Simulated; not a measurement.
# Bands, cutoff and cost in G0W0 for SbSI (Pnma), part 2 of 2

How do accuracy and time trade against each other in G0W0 on SbSI (Pnma)?

G0W0 on LDA, plane waves, PAW. Known limits of the many-body steps: not at the basis limit; no spin-orbit coupling; coarse k mesh.

So far. Step 4 (1064 empty bands, screening to 120 eV): Against the run with 2×4×2 mesh, 494 empty bands, screening to 72 eV, the gap moves by +0.06 eV.

The database entry behind the starting cell differs from later determinations by our own check (chain axis about 1.5 % long), so it need not match the best structure at ambient conditions.

### Step 5. Changing the frequency model: 2×4×2 mesh, 1064 empty bands, screening to 120 eV, plasmon pole

A plasmon pole stands in for the full frequency dependence of the screening; this run shows what that costs in accuracy.

The input, input.yaml:

```yaml
crystal:
  lattice:
    - [8.49, 0.0, 0.0]
    - [0.0, 4.16, 0.0]
    - [0.0, 0.0, 10.1]
  atoms:
    - { symbol: Sb, position: [0.1164504664, 0.25, 0.8747998122] }
    - { symbol: Sb, position: [0.8835495336, 0.75, 0.1252001878] }
    - { symbol: Sb, position: [0.6164504664, 0.25, 0.6252001878] }
    - { symbol: Sb, position: [0.3835495336, 0.75, 0.3747998122] }
    - { symbol: S, position: [0.8426985438, 0.25, 0.9594393797] }
    - { symbol: S, position: [0.1573014562, 0.75, 0.0405606203] }
    - { symbol: S, position: [0.3426985438, 0.25, 0.5405606203] }
    - { symbol: S, position: [0.6573014562, 0.75, 0.4594393797] }
    - { symbol: I, position: [0.5156151656, 0.25, 0.1753025536] }
    - { symbol: I, position: [0.4843848344, 0.75, 0.8246974464] }
    - { symbol: I, position: [0.0156151656, 0.25, 0.3246974464] }
    - { symbol: I, position: [0.9843848344, 0.75, 0.6753025536] }
kpoints:
  mp_grid: { grid: [2, 4, 2] }
hamiltonian:
  xc: lda
scf:
  occupations: { method: fixed }
gw:
  n_empty_bands: 1064
  ecut_chi: 120.0
  qp_bands: [v4, c4]
  qp_kpoints: band_edges
  screening: { model: godby_needs }
```

Started as:

```
dft run input.yaml --threads 3 --pin off --max-ram 92160MiB --backend cuda --events-out ev --progress --plain --runs-dir out --devices 1 --max-vram 13GiB
```

Numbers of over 12 decimals in the logs are rounded to 6 here.

The log of the run:

```text
GPUs: using 1 of 1 available (devices: 1).
[...]
GPU FFT provider: cuFFT
GPU libraries: cuBLAS 13.8.2, cuFFT 12.4.0, cuSOLVER 12.3.4
Crystal: 12 atoms, lattice volume = 356.716 Å³
Basis set: ecut = 420 eV, 6941 PW (Γ)
Bands: 92, of which v1, the nominal top of the filled ones, is band 76 counted from 1 (75 counted from 0)
Symmetry: 8 space group operations
[...]
k-points: 12 of 16
[...]
0    80      8.7734   -10.1429    -3.5928   -14.1576  0.7866     9.1964     9.1953  root
[...]
11    77      9.0608    -9.7056    -3.7398   -13.8929  0.7890     9.5098     9.5082  root
    11    78      9.0608    -9.7056    -3.7398   -13.8929  0.7890     9.5098     9.5082  root
    11    79      9.0608    -9.7056    -3.7398   -13.8929  0.7890     9.5098     9.5082  root
    11    80      9.0608    -9.7056    -3.7398   -13.8929  0.7890     9.5098     9.5082  root
[key lines of the parts left out:]
SCF converged after 7 iterations
Free energy (F): -58248.678888 eV
Fermi energy:    6.470955 eV
```

The job ended after 2.2 min (1 × NVIDIA H100 80GB HBM3 (shared by 6 runs) with 3 threads of AMD EPYC 7R13 (Zen 3), shared host; peak memory 6 GiB).

This step gave:

```
bands summed                                 : 1140
plasmon-pole fit frequency                   : 24.24 eV
RPA ε∞ on this mesh (eigenvalues)            : 7.153, 10.40, 14.28
plane waves in the screening matrix          : 1063
G0W0 gap on the mesh                         : 2.138 eV
k of the valence top                         : 0, -0.5, -0.5
k of the conduction bottom                   : -0.5, 0, -0.5
starting gap on the mesh                     : 1.446 eV
least direct G0W0 gap on the computed points : 2.424 eV
```

Against the run with 2×4×2 mesh, 1064 empty bands, screening to 120 eV, the gap moves by −0.011 eV.

### Step 6. Changing the files and raising the bands: 2×4×2 mesh, 1578 empty bands, screening to 156 eV, hard PAW files

Other atomic data (hard PAW) test the pseudisation: the cutoff goes from 420 to 520 eV and the valence electrons from 152 to 176, which opens shells that were frozen. Bands and screening cutoff change too, so the step is no clean test of the files.

Changes to input.yaml since step 5:

```diff
@@ -22,2 +22,3 @@
   xc: lda
+  pseudopotentials: { kind: paw, source: dft }
 scf:
@@ -25,6 +26,6 @@
 gw:
-  n_empty_bands: 1064
-  ecut_chi: 120.0
+  n_empty_bands: 1578
+  ecut_chi: 156.0
   qp_bands: [v4, c4]
   qp_kpoints: band_edges
-  screening: { model: godby_needs }
+  screening: { model: contour_deformation }
```

The log of the run:

```text
GPUs: using 1 of 1 available (devices: 1).
[...]
GPU FFT provider: cuFFT
GPU libraries: cuBLAS 13.8.2, cuFFT 12.4.0, cuSOLVER 12.3.4
Crystal: 12 atoms, lattice volume = 356.716 Å³
Basis set: ecut = 520 eV, 9617 PW (Γ)
Bands: 106, of which v1, the nominal top of the filled ones, is band 88 counted from 1 (87 counted from 0)
Symmetry: 8 space group operations
[...]
k-points: 12 of 16
[...]
0    92      9.3769   -10.1349    -3.7293   -14.1497  0.7534     9.6640     9.6624  root
[...]
11    89      9.6645    -9.6978    -3.8601   -13.8849  0.7559     9.9936     9.9915  root
    11    90      9.6645    -9.6978    -3.8601   -13.8849  0.7559     9.9936     9.9915  root
    11    91      9.6645    -9.6978    -3.8601   -13.8849  0.7559     9.9936     9.9915  root
    11    92      9.6645    -9.6978    -3.8601   -13.8849  0.7559     9.9936     9.9915  root
[key lines of the parts left out:]
SCF converged after 9 iterations
Free energy (F): -69354.115787 eV
Fermi energy:    7.075639 eV
```

The job ended after 2.9 min (1 × NVIDIA H100 80GB HBM3 (shared by 6 runs) with 3 threads; peak memory 9.1 GiB).

This step gave:

| Property | Result |
| --- | --- |
| bands summed | 1666 |
| RPA ε∞ on this mesh (eigenvalues) | 7.155, 10.41, 14.28 |
| plane waves in the screening matrix | 1585 |
| G0W0 gap on the mesh | 2.180 eV |
| k of the valence top | 0, -0.5, -0.5 |
| k of the conduction bottom | -0.5, 0, -0.5 |
| starting gap on the mesh | 1.445 eV |
| least direct G0W0 gap on the computed points | 2.439 eV |

Against the run with 2×4×2 mesh, 1064 empty bands, screening to 120 eV, the gap moves by +0.03 eV.

### Step 7. Convergence and cost

Times are wall times on 1 × NVIDIA H100 80GB HBM3 (shared by 6 runs) with 3 threads of AMD EPYC 7R13 (Zen 3), shared host, good to a factor of about two.

| mesh | files | frequency | bands summed | cutoff (eV) | start (eV) | G0W0 (eV) | time | host memory (GiB) |
| --- | --- | --- | --- | --- | --- | --- | --- | --- |
| 2×4×2 | default PAW | contour deformation | 250 | 36 | 1.446 | 2.032 | 21 s | 1.7 |
| 2×4×2 | default PAW | contour deformation | 570 | 72 | 1.446 | 2.093 | 55 s | 2.6 |
| 2×4×2 | default PAW | contour deformation | 1140 | 120 | 1.446 | 2.149 | 93 s | 5.0 |
| 2×4×2 | default PAW | plasmon pole | 1140 | 120 | 1.446 | 2.138 | 2.2 min | 6.0 |
| 2×4×2 | hard PAW | contour deformation | 1666 | 156 | 1.445 | 2.180 | 2.9 min | 9.1 |

How the two edges are built up, in eV (the quasiparticle level is the starting level plus Σx plus Σc less Vxc):

| run | edge | start | Σx | Σc | Vxc | Z | QP |
| --- | --- | --- | --- | --- | --- | --- | --- |
| 250 bands | valence top | 6.47 | -17.24 | 2.02 | -15.62 | 0.75 | 6.87 |
| 250 bands | conduction bottom | 7.92 | -9.75 | -2.93 | -13.67 | 0.78 | 8.90 |
| 570 bands | valence top | 6.47 | -17.24 | 1.58 | -15.62 | 0.75 | 6.43 |
| 570 bands | conduction bottom | 7.92 | -9.75 | -3.31 | -13.67 | 0.77 | 8.53 |
| 1140 bands | valence top | 6.47 | -17.24 | 1.31 | -15.62 | 0.74 | 6.16 |
| 1140 bands | conduction bottom | 7.92 | -9.75 | -3.53 | -13.67 | 0.77 | 8.31 |

### Step 8. Summary of results

```json
{
  "250 bands, 36 eV": "2.032 eV",
  "570 bands, 72 eV": "2.093 eV",
  "1140 bands, 120 eV": "2.149 eV",
  "estimated limit in bands and cutoff": "2.20 eV",
  "mesh and start": "2×4×2, LDA"
}
```

In words: A line in one over the bands through the two highest rungs gives 2.20 eV, +0.06 eV from the top rung; the pair below gives 2.14 eV, so the estimate is still climbing. The rungs stand 0.17 eV (250 bands), 0.11 eV (570 bands) and 0.06 eV (1140 bands) from it. From 250 to 1140 bands the gap moves by +0.12 eV while the time grows 4.5-fold. Σc changes by −0.71 eV at the valence top and −0.59 eV at the conduction bottom, so the levels themselves move more than the gap between them. The plasmon-pole model gives −0.01 eV against contour deformation, 2 % of the correction, and saved no time in this program. With hard PAW files and 1666 bands the gap is 2.18 eV; the line for the default PAW files gives 2.17 eV at that count, a difference of +0.01 eV that holds the line's own error too. The cheapest rung within 0.1 eV of this estimate is that with 1140 bands (93 s). The 2×4×2 mesh is coarse for this cell (its supercell is 17 Å along the shortest edge). The RPA ε∞ on it, from the LDA start, is 7.15, 10.40 and 14.28; such meshes misread the long-range screening, most where the gap is narrow. The many-body steps are scalar-relativistic: spin-orbit coupling is not in them.

[Paths, hosts, dates, memory and timing lines, banners, echoed tables and standing remarks are left out of the program output.]

[Logs are printed without paths, hosts, clocks, repeated set-up lines and the standing remarks that a program may print on its own settings, such as how far it seeks lower states.]

[Runs of the session that timed out or met a known fault of the program may be left out.]

[Cells called generated may have been cut or substituted from an entry of the Crystallography Open Database or the Materials Project.]

[Hosts, paths, dates, database ids (printed as entryN), source tags and the programs' standing remarks are cut or masked in the printed files.]
